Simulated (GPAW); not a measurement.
# Energy-loss spectra of BeTe at finite momentum

What would EELS show for BeTe at finite q? The cell comes from an older database entry, whose edges can differ from later determinations, mostly by under a per cent.

Calculated with GPAW 26.7.0; DFT, PBE, plane-wave PAW (GPAW data sets), scalar-relativistic, RPA, finite momentum transfer.

The database entry behind the starting cell differs from later determinations by our own check (an axis about 1.5 % short against later determinations), so it need not match the best structure at ambient conditions.

## 1. The starting structure

It takes space group F-43m (No. 216, cubic). Conventional cell: a = 5.540 Å, b = 5.540 Å, c = 5.540 Å, α = 90.00°, β = 90.00°, γ = 90.00°. Nearest to Te lie 4 Be at 2.40 Å. Nearest to Be lie 4 Te at 2.40 Å. Farther neighbours and most contacts between anions are not listed.

Structure file:

```
Te Be
1.0
     0.00000    2.77000    2.77000
     2.77000    0.00000    2.77000
     2.77000    2.77000    0.00000
Te Be
1 1
Cartesian
  4.1550 4.1550 4.1550
  0.0000 0.0000 0.0000
```

## 2. Ground state

The self-consistent density comes first; it also tells whether there is a gap, which decides the occupations and the need for a Drude term.

This step: DFT, PBE, plane-wave PAW (GPAW data sets), scalar-relativistic, ground state (GPAW 26.7.0).

gs.py reads:

```python
from ase import Atoms
from ase.dft.bandgap import bandgap
from gpaw import GPAW, PW, FermiDirac

atoms = Atoms(['Te', 'Be'],
              cell=[[0.000000000000, 2.770000000000, 2.770000000000],
                    [2.770000000000, 0.000000000000, 2.770000000000],
                    [2.770000000000, 2.770000000000, 0.000000000000]],
              scaled_positions=[[0.750000000000, 0.750000000000, 0.750000000000],
                                [0.000000000000, 0.000000000000, 0.000000000000]],
              pbc=[True, True, True])
atoms.calc = GPAW(mode=PW(400), xc='PBE', kpts={'size': (7, 7, 7), 'gamma': True},
                  occupations=FermiDirac(0.05), maxiter=150, txt='gs.txt')
print('energy (eV)', atoms.get_potential_energy())
print('Fermi level (eV)', atoms.calc.get_fermi_level())
print('valence electrons', atoms.calc.get_number_of_electrons())
print('gap (eV)', bandgap(atoms.calc, output=None)[0])
print('direct gap (eV)', bandgap(atoms.calc, direct=True, output=None)[0])
atoms.calc.write('gs.gpw')
```

Launch:

```bash
> OMP_NUM_THREADS=1 python gs.py
```

Numbers of over 12 decimals in the logs are rounded to 6 here.

Output:

```text
__  _  _
 | _ |_)|_||  |
 |__||  | ||/\| - 26.7.0

Versions:
  Python: 3.12.14
  ASE:    3.29.0
  Numpy:  2.5.5
  Scipy:  1.18.1
  Libxc:  7.0.0

Input parameters:
  mode=PW(ecut=400.0),
  kpts=MonkhorstPack(size=(7, 7, 7), gamma=True),
  maxiter=150,
  occupations=Occupations(name='fermi-dirac', width=0.05, fixmagmom=False),
  xc=XC(name='PBE')

Diagonalizing LCAO Hamiltonian
Converting LCAO to pw mode

[...]
|          6 |         9.148 |     0.000 |
|          7 |         9.765 |     0.000 |

Gap: 1.919 eV
Transition (v -> c):
  (s=0, k=0, n=3, [0.00, 0.00, 0.00]) -> (s=0, k=16, n=4, [0.43, 0.43, 0.00])
Direct/indirect transitions are different
Direct gap: 3.584 eV
Transition at: (s=0, k=0, n=3, [0.00, 0.00, 0.00])

--- standard output ---
energy (eV) -7.590346
Fermi level (eV) 6.489019
valence electrons 8.0
gap (eV) 1.918921
direct gap (eV) 3.583906
[key lines of the parts left out:]
Converged in 8 steps
Free energy:      -7.590346
dipole moment: (-0.408313, -0.408313, -0.408313)  # |e|*Ang
```

Wall time 2.9 s (1 thread of Arm Neoverse V2, shared host); peak memory 0.12 GiB.

Numbers from this step:

| Item | Value |
| --- | --- |
| energy | -7.590 eV |
| Fermi energy | 6.489 eV |
| gap on the k-mesh | 1.919 eV |
| direct gap on the mesh | 3.584 eV |
| electrons | 8 |

There is a gap, 1.92 eV on this mesh (points off the mesh can give less).

## 3. Bands for the response

The response needs many more empty bands than the density does.

This step: DFT, PBE, plane-wave PAW (GPAW data sets), scalar-relativistic, bands at fixed density (GPAW 26.7.0).

nscf.py reads:

```python
from ase.dft.bandgap import bandgap
from gpaw import GPAW, FermiDirac

calc = GPAW('gs.gpw').fixed_density(kpts={'size': (16, 16, 16), 'gamma': True}, nbands=33, convergence={'bands': 27},
                                    occupations=FermiDirac(0.001), txt='nscf.txt')
print('gap (eV)', bandgap(calc, output=None)[0])
print('direct gap (eV)', bandgap(calc, direct=True, output=None)[0])
print('top band over the Fermi level (eV)', min(calc.get_eigenvalues(kpt=k)[26] for k in range(len(calc.get_ibz_k_points()))) - calc.get_fermi_level())
calc.write('full.gpw', mode='all')
```

Launch:

```bash
> OMP_NUM_THREADS=1 python nscf.py
```

Output:

```text
Diagonalizing LCAO Hamiltonian
Converting LCAO to pw mode
convergence criteria:
- Maximum integral of absolute [eigenst]ate change: 4e-08 eV^2 / valence electron
maximum number of iterations: 150

SCF iterations
|iter     |      energy | eigst |  dens |
|iter:   1||             | +3.48 |       |
|iter:   2||             | +1.96 |       |
|iter:   3||             | +0.02 |       |
[...]
|iter:   8||             | -5.99 |       |
|iter:   9||             | -6.94 |       |
|iter:  10||             | -7.49c|       |
SCF steps: 10
  __  _  _
 | _ |_)|_||  |
 |__||  | ||/\| - 26.7.0

Versions:
  Python: 3.12.14
  ASE:    3.29.0
  Numpy:  2.5.5
  Scipy:  1.18.1
  Libxc:  7.0.0

Input parameters:
  mode=PW(ecut=400.0),
  convergence={'bands': 27},
  gpts=array([20, 20, 20]),
  kpts=MonkhorstPack(size=(16, 16, 16), gamma=True),
  maxiter=150,
  nbands=33,
  occupations=Occupations(name='fermi-dirac', width=0.001, fixmagmom=False),
  parallel={},
  xc=XC(name='PBE')

--- standard output ---
gap (eV) 1.856752
direct gap (eV) 3.583906
top band over the Fermi level (eV) 27.462277
```

Wall time 56 s (1 thread); peak memory 0.21 GiB.

Read-outs, printed or worked out from the files:

| Quantity | Value |
| --- | --- |
| gap on the k-mesh | 1.857 eV |

## 4. Loss at finite momentum

The inverse dielectric function at finite momentum is what electrons and inelastic X-rays measure.

This step: DFT, PBE, plane-wave PAW (GPAW data sets), scalar-relativistic, RPA, finite momentum transfer (GPAW 26.7.0).

eels.py reads:

```python
import numpy as np
from gpaw.response.df import DielectricFunction

df = DielectricFunction('full.gpw', frequencies={'type': 'nonlinear', 'domega0': 0.03, 'omega2': 8},
                        ecut=50,
                        eta=0.1,
                        nbands=27,
                        txt='df.txt')
for i, q_c in enumerate([[0.0625000000, 0.0000000000, 0.0000000000], [0.1875000000, 0.0000000000, 0.0000000000], [0.3125000000, 0.0000000000, 0.0000000000], [0.5000000000, 0.0000000000, 0.0000000000], [0.7500000000, 0.0000000000, 0.0000000000], [1.0000000000, 0.0000000000, 0.0000000000]]):
    df.get_eels_spectrum(xc='RPA', q_c=np.array(q_c), filename=f'eels_{i}.csv')
```

Launch:

```bash
> OMP_NUM_THREADS=1 python eels.py
```

Output:

```text
Using integrator: PointIntegrator
NonLinearFrequencyDescriptor(from 0.000 to 48.339 eV, 461 points)
Nonperiodic BCs:  [False False False]
Using integrator: PointIntegrator
NonLinearFrequencyDescriptor(from 0.000 to 48.339 eV, 461 points)
Nonperiodic BCs:  [False False False]

Calculating chi0 body with:
    Ground state adapter containing:
    Number of spins: 1
    Number of kpoints: 4096
    Number of irreducible kpoints: 145
    Number of completely occupied states: 4
    Number of partially occupied states: 4

    Linear response parametrization:
    q_c: [0.0625, 0.0, 0.0]
    Number of frequency points: 461
    Planewave cutoff: 50.0
    Number of bands: 27
    Number of planewaves: 27
    Broadening (eta): 0.1

Integrating chi0 body.

Symmetries of q_c:
    Direct symmetries (Uq -> q): 6
    Indirect symmetries (TUq -> q): 0
In total 6 allowed symmetries.

816 groups of equivalent kpoints. 80.078125% reduction.

Integral kind: spectral function
```

Elapsed: 53 s, on 1 thread; peak memory 0.2 GiB.

Read-outs, printed or worked out from the files:

```
centre of weight of the strongest loss peak in the window : 17.97 eV
```

The momentum lies along (-0.58, 0.58, 0.58); shown as far as the bands summed reach, 27 eV. Table of loss function −Im 1/ε(q,E) by energy loss; read off at these points:

```
energy loss (eV)  q = 0.12 Å⁻¹  q = 0.37 Å⁻¹  q = 0.61 Å⁻¹  q = 0.98 Å⁻¹  q = 1.47 Å⁻¹
             0.0             0             0             0             0             0
             1.0        8.2e-4        7.4e-4        6.4e-4        4.9e-4        3.8e-4
             2.0       0.00177       0.00161       0.00138       0.00107        8.3e-4
             3.0       0.00331       0.00342       0.00327       0.00224       0.00162
             4.0        0.0199        0.0160        0.0117       0.00930       0.00581
             5.0        0.0365        0.0330        0.0268        0.0226        0.0233
             6.0        0.0710        0.0479        0.0390        0.0416        0.0398
             7.0         0.108        0.0841        0.0602        0.0513        0.0834
             8.0         0.118         0.159         0.104        0.0889         0.134
             9.0         0.244         0.184         0.164         0.139         0.165
            10.0         0.275         0.248         0.273         0.174         0.185
            11.0         0.378         0.346         0.366         0.272         0.182
            12.0         0.499         0.474         0.483         0.377         0.210
            13.0         0.769         0.701         0.453         0.301         0.223
            14.0          1.00         0.827         0.540         0.337         0.214
            15.0          1.42          1.09         0.793         0.411         0.268
            16.0          1.96          1.69          1.13         0.617         0.366
            17.0          2.78          2.23          1.81          1.10         0.487
            17.8          3.52          3.52          2.57          1.41         0.571
            18.0          3.89          3.41          2.62          1.48         0.595
            18.6          3.41          3.37          2.89          1.58         0.628
            19.0          2.79          2.62          2.51          1.49         0.627
            20.0          1.68          1.80          1.98          1.48         0.684
            21.0          1.15          1.40          1.68          1.59         0.699
            21.3         0.959          1.16          1.56          1.72         0.706
            22.0         0.875          1.03          1.25          1.54         0.919
            23.0         0.734         0.788          1.01          1.29         0.962
            24.0         0.511         0.584         0.703          1.22         0.903
            25.0         0.444         0.486         0.565          1.05         0.951
            26.0         0.391         0.419         0.535         0.943          1.06
            27.0         0.335         0.317         0.427         0.663          1.03
```

The loss function −Im 1/ε(q,E) (q = 0.12 Å⁻¹) has its highest peak at 18.0 eV.

## 5. What came out

- centre of weight of the strongest loss peak in the window (loss at finite momentum, q = 0.12 per Å): 18.0 eV

**Reading.** At q = 0.12 Å⁻¹ the loss function has distinct maxima near 18.0 eV. Heights and fine structure depend on the k-mesh and the broadening typed. Spin-orbit coupling is left out although heavy atoms are present. The window ends at 27 eV, and stronger loss can lie above it. Excitons are missing, and the PBE gap sets the onset of loss too low as a rule.

[Machine, clock and banner lines and Python warnings are left out of the logs.]

[Logs are printed without paths, hosts, clocks, repeated set-up lines and the standing remarks that a program may print on its own settings, such as how far it seeks lower states.]

[Hosts, paths, dates, database ids (printed as entryN), source tags and the programs' standing remarks are cut or masked in the printed files.]
